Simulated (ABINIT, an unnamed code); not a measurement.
# A GW chain in ABINIT: BaSnF6 (R-3), part 3 of 3

Aim: the G0W0 gap of BaSnF6 (R-3) on PBEsol, step by step.

ABINIT 10.8.3; PBEsol and many-body steps on it, plane waves. Known limits of the many-body steps: not at the basis limit; exchange with frozen shells missing; no spin-orbit coupling; coarse k mesh.

So far. Step 4 (Empty states on the mesh, 2×2×2 mesh, 245 bands): On this mesh the gap is 5.296 eV. Step 5 (Screening, 2×2×2 mesh, 223 bands, screening to 176.9 eV): Local fields lower ε∞ by 9 %. On a Γ-centred mesh this coarse the value itself is usually too large, while a short band sum pulls it down.

## Step 6: Self-energy, 2×2×2 mesh, 223 bands, screening to 176.9 eV

The self-energy is evaluated for the states that the input lists, and the levels follow from it, in one-shot runs by the linearised quasiparticle equation.

This step: G0W0 on PBEsol, plane waves, norm-conserving pseudopotentials.

The input, run.abi:

```
acell 3*1.0 Angstrom
rprim 
  3.701286472037 2.136938740979 2.468737320700
  -3.701286472037 2.136938740979 2.468737320700
  0.000000000000 -4.273877481957 2.468737320700
ntypat 3
znucl 56 50 9
natom 8
typat 1 2 3 3 3 3 3 3
xred 
  0.000000000000 0.000000000000 0.000000000000
  0.500000000000 0.500000000000 0.500000000000
  0.270237980000 0.163880790000 0.569378450000
  0.569378450000 0.270237980000 0.163880790000
  0.836119210000 0.430621550000 0.729762020000
  0.430621550000 0.729762020000 0.836119210000
  0.729762020000 0.836119210000 0.430621550000
  0.163880790000 0.569378450000 0.270237980000
pp_dirpath "pseudos"
pseudos "Ba.upf, Sn.upf, F.upf"
ecut 36
ngkpt 2 2 2
nshiftk 1
shiftk 0 0 0
kptopt 1
chksymbreak 0
istwfk *1
occopt 1
irdwfk 1
optdriver 4
nband 223
gwcalctyp 0
ecutsigx 36
symsigma 1
nkptgw 2
kptgw 
  0.5000000000 0.0000000000 0.0000000000
  0.0000000000 0.0000000000 0.0000000000
bdgw 
  32 35
  31 36
ecuteps 6.5
irdscr 1
ppmodel 1
indata_prefix "in"
outdata_prefix "out"
tmpdata_prefix "tmp"
```

Started as:

```bash
OMP_NUM_THREADS=1 mpirun -n 4 abinit run.abi > log
```

Numbers of over 12 decimals in the logs are rounded to 6 here.

Log:

```text
.Version 10.8.3 of ABINIT. v10.8.2 released Aug 2026.

 Symmetries : space group R-3 (#148); Bravais hR (rhombohedral)
[... echo of the input left out ...]
== DATASET  1 ==================================================================
-   mpi_nproc: 4, omp_nthreads: 1 (-1 if OMP is not activated)

--- !DatasetInfo
iteration_state: {dtset: 1, }
dimensions: {natom: 8, nkpt: 4, mband: 223, nsppol: 1, nspinor: 1, nspden: 1, mpw: 8173, }
cutoff_energies: {ecut:  36.0, pawecutdg:  -1.0, }
electrons: {nelect:   6.60000000E+01, charge:   0.00000000E+00, occopt:   1.00000000E+00, tsmear:   1.00000000E-02, }

 SIGMA: Calculation of the GW corrections

 Based on a program developped by R.W. Godby, V. Olevano, G. Onida, and L. Reining.
 Incorporated in ABINIT by V. Olevano, G.-M. Rignanese, and M. Torrent.
.Using double precision arithmetic ; gwpc =  8

[... cell and pseudopotentials left out ...]
--------------------------------------------------------------------------------

 ==== K-mesh for the wavefunctions ====
 Number of points in the irreducible wedge :     4
[... list of points left out ...]
 Together with  6 symmetry operations and time-reversal symmetry
 yields     8 points in the full Brillouin Zone.

 ==== Q-mesh for screening function ====
 Number of points in the irreducible wedge :     4
[... list of points left out ...]
 Together with  6 symmetry operations and time-reversal symmetry
 yields     8 points in the full Brillouin Zone.

 vcoul_init : cutoff-mode = AUXILIARY_FUNCTION
 q-points for optical limit:   1
     1)      0.000010    0.000020    0.000030
 setmesh: FFT mesh size selected  =    50x   50x   50
          total number of points  =       125000

 Number of electrons calculated from density =   66.0000; Expected =   66.0000
 average of density, n =  0.083479
 r_s =    1.4194
 omega_plasma =   27.8704 [eV]

 === KS Band Gaps ===
  >>>> For spin  1
   Minimum direct gap =   5.3077 [eV], located at k-point      :   0.0000  0.0000  0.0000
   Fundamental gap    =   5.2959 [eV], Top of valence bands at :   0.5000  0.0000  0.0000
                                       Bottom of conduction at :   0.0000  0.0000  0.0000
 SIGMA fundamental parameters:
 PLASMON POLE MODEL  1
 number of plane-waves for SigmaX                 8173
 number of plane-waves for SigmaC and W            629
 number of plane-waves for wavefunctions          8173
 number of bands                                   223
 number of independent spin polarizations            1
 number of spinorial components                      1
 number of k-points in IBZ                           4
 number of q-points in IBZ                           4
 number of symmetry operations                       6
 number of k-points in BZ                            8
 number of q-points in BZ                            8
 number of frequencies for dSigma/dE                 9
 frequency step for dSigma/dE [eV]                0.25
 number of omega for Sigma on real axis              0
 max omega for Sigma on real axis  [eV]           0.00
 zcut for avoiding poles [eV]                     0.10

 EPSILON^-1 parameters (SCR file):
 dimension of the eps^-1 matrix on file            629
 dimension of the eps^-1 matrix used               629
 number of plane-waves for wavefunctions          8173
 number of bands                                   223
 number of q-points in IBZ                           4
 number of frequencies                               2
 number of real frequencies                          1
 number of imag frequencies                          1

 matrix elements of self-energy operator (all in [eV])

 Perturbative Calculation

--- !SelfEnergy_ee
iteration_state: {dtset: 1, }
kpoint     : [   0.500,    0.000,    0.000, ]
spin       : 1
KS_gap     :    6.419
QP_gap     :   10.214
Delta_QP_KS:    3.795
data: !SigmaeeData |
     Band     E0 <VxcDFT>   SigX SigC(E0)      Z dSigC/dE  Sig(E)    E-E0       E
       32   0.187 -22.587 -30.231   5.521   0.805  -0.243 -24.295  -1.709  -1.522
       33   0.323 -22.681 -30.379   5.559   0.805  -0.242 -24.403  -1.722  -1.398
       34   6.742 -18.621 -13.830  -2.349   0.849  -0.178 -16.547   2.074   8.816
       35   9.169 -11.620  -6.766  -3.061   0.877  -0.141 -10.048   1.571  10.740

--- !SelfEnergy_ee
iteration_state: {dtset: 1, }
kpoint     : [   0.000,    0.000,    0.000, ]
spin       : 1
KS_gap     :    5.308
QP_gap     :    8.777
Delta_QP_KS:    3.469
data: !SigmaeeData |
     Band     E0 <VxcDFT>   SigX SigC(E0)      Z dSigC/dE  Sig(E)    E-E0       E
       31   0.242 -22.696 -30.261   5.479   0.805  -0.242 -24.376  -1.680  -1.439
       32   0.242 -22.696 -30.261   5.479   0.805  -0.242 -24.376  -1.680  -1.439
       33   0.312 -22.543 -30.322   5.591   0.805  -0.243 -24.304  -1.761  -1.450
       34   5.619 -15.649 -11.132  -2.535   0.862  -0.160 -13.941   1.708   7.327
       35  10.112 -12.037  -6.792  -3.168   0.872  -0.147 -10.227   1.811  11.923
       36  10.112 -12.037  -6.792  -3.168   0.872  -0.147 -10.227   1.811  11.923

== END DATASET(S) ==============================================================
================================================================================

 -outvars: echo values of variables after computation  --------
           etotal      0.0000000000E+00
            nband         223
             nkpt           4
          spgroup         148
 [... the other variables as echoed above ...]

 Calculation completed.
```

Numbers from this step:

```yaml
g0w0_gap_on_the_points_computed: 8.725 eV
starting_gap_on_the_mesh: 5.296 eV
k_of_the_valence_top: 0.5, 0, 0
k_of_the_conduction_bottom: 0, 0, 0
z_at_the_valence_top: 0.805
z_at_the_conduction_bottom: 0.862
least_direct_g0w0_gap_on_the_computed_points: 8.766 eV
```

The gap on the mesh goes from 5.30 eV to 8.72 eV, a correction of +3.43 eV.

Limits: finite bands, cutoff and mesh; exchange with frozen shells missing; no spin-orbit coupling; coarse k mesh. v1 is the top filled band, c1 the lowest empty one. The levels before and after the correction (eV, zero at the valence-band top of each column):

```
           conduction bottom  valence top
Kohn-Sham               5.30         0.00
     G0W0               8.72         0.00
```

```
                  level  energy (eV)
Kohn-Sham  (0.5 0 0) v2       -0.137
Kohn-Sham  (0.5 0 0) v1        0.000
Kohn-Sham  (0.5 0 0) c1        6.419
Kohn-Sham  (0.5 0 0) c2        8.845
Kohn-Sham       Γ v3-v2       -0.082
Kohn-Sham          Γ v1       -0.012
Kohn-Sham          Γ c1        5.296
Kohn-Sham       Γ c2-c3        9.788
     G0W0  (0.5 0 0) v2       -0.124
     G0W0  (0.5 0 0) v1        0.000
     G0W0  (0.5 0 0) c1       10.214
     G0W0  (0.5 0 0) c2       12.138
     G0W0       Γ v3-v2       -0.041
     G0W0          Γ v1       -0.052
     G0W0          Γ c1        8.725
     G0W0       Γ c2-c3       13.321
```

## Step 8: What came out

```json
{
  "PBEsol gap": "5.30 eV, indirect (only 12 meV under the direct gap)",
  "G0W0 gap on the mesh": "8.72 eV",
  "GW settings": "2×2×2 mesh, 223 bands, screening to 176.9 eV, Godby-Needs plasmon pole",
  "known limits": "not at the basis limit; exchange with frozen shells missing; no spin-orbit coupling; coarse k mesh"
}
```

In words: G0W0 moves the gap on the mesh from 5.30 eV to 8.72 eV (+3.43 eV), with Z of 0.81 and 0.86 at the edges. Local fields lower the RPA ε∞ on this mesh from 2.69 to 2.44; a Γ-centred mesh this coarse tends to raise both, most where the direct gap is narrow, while a short band sum lowers them. Only 2 of the mesh's irreducible points were corrected, so a valley elsewhere could overtake. Bands and cutoff are finite, so the gap is not at the basis limit. The miss can reach some tenths of an eV and take either sign; the mesh is an error of its own. In the G0W0 run levels were corrected at 2 k points alone, so a gap called «on the mesh» is the least over those, and an edge elsewhere would be missed. The 2×2×2 mesh is coarse for this cell, which bears on the long-range parts of exchange and screening. The norm-conserving file of at least one element keeps a d shell over frozen s and p shells of the same row. Exchange with those shells is missing from the self-energy, an error of 0.3 to 0.9 eV in cases checked, whose sign depends on which edge lies on those atoms. The many-body steps are scalar-relativistic: spin-orbit coupling is not in them.

[Paths, hosts, dates, memory and timing lines, banners, echoed tables and standing remarks are left out of the program output.]

[Logs are printed without paths, hosts, clocks, repeated set-up lines and the standing remarks that a program may print on its own settings, such as how far it seeks lower states.]

[Runs of the session that timed out or met a known fault of the program may be left out.]

[Hosts, paths, dates, database ids (printed as entryN), source tags and the programs' standing remarks are cut or masked in the printed files.]

[G0W0 gaps are taken among the corrected bands and points alone; a level outside them can change the order at an edge.]

[Where the unnamed code stands beside ABINIT at settings called matched, ABINIT's density can come from a denser mesh and the files from another edition; pairs whose starting gaps differed by over 0.03 eV were left out, so agreement reads better than it is.]
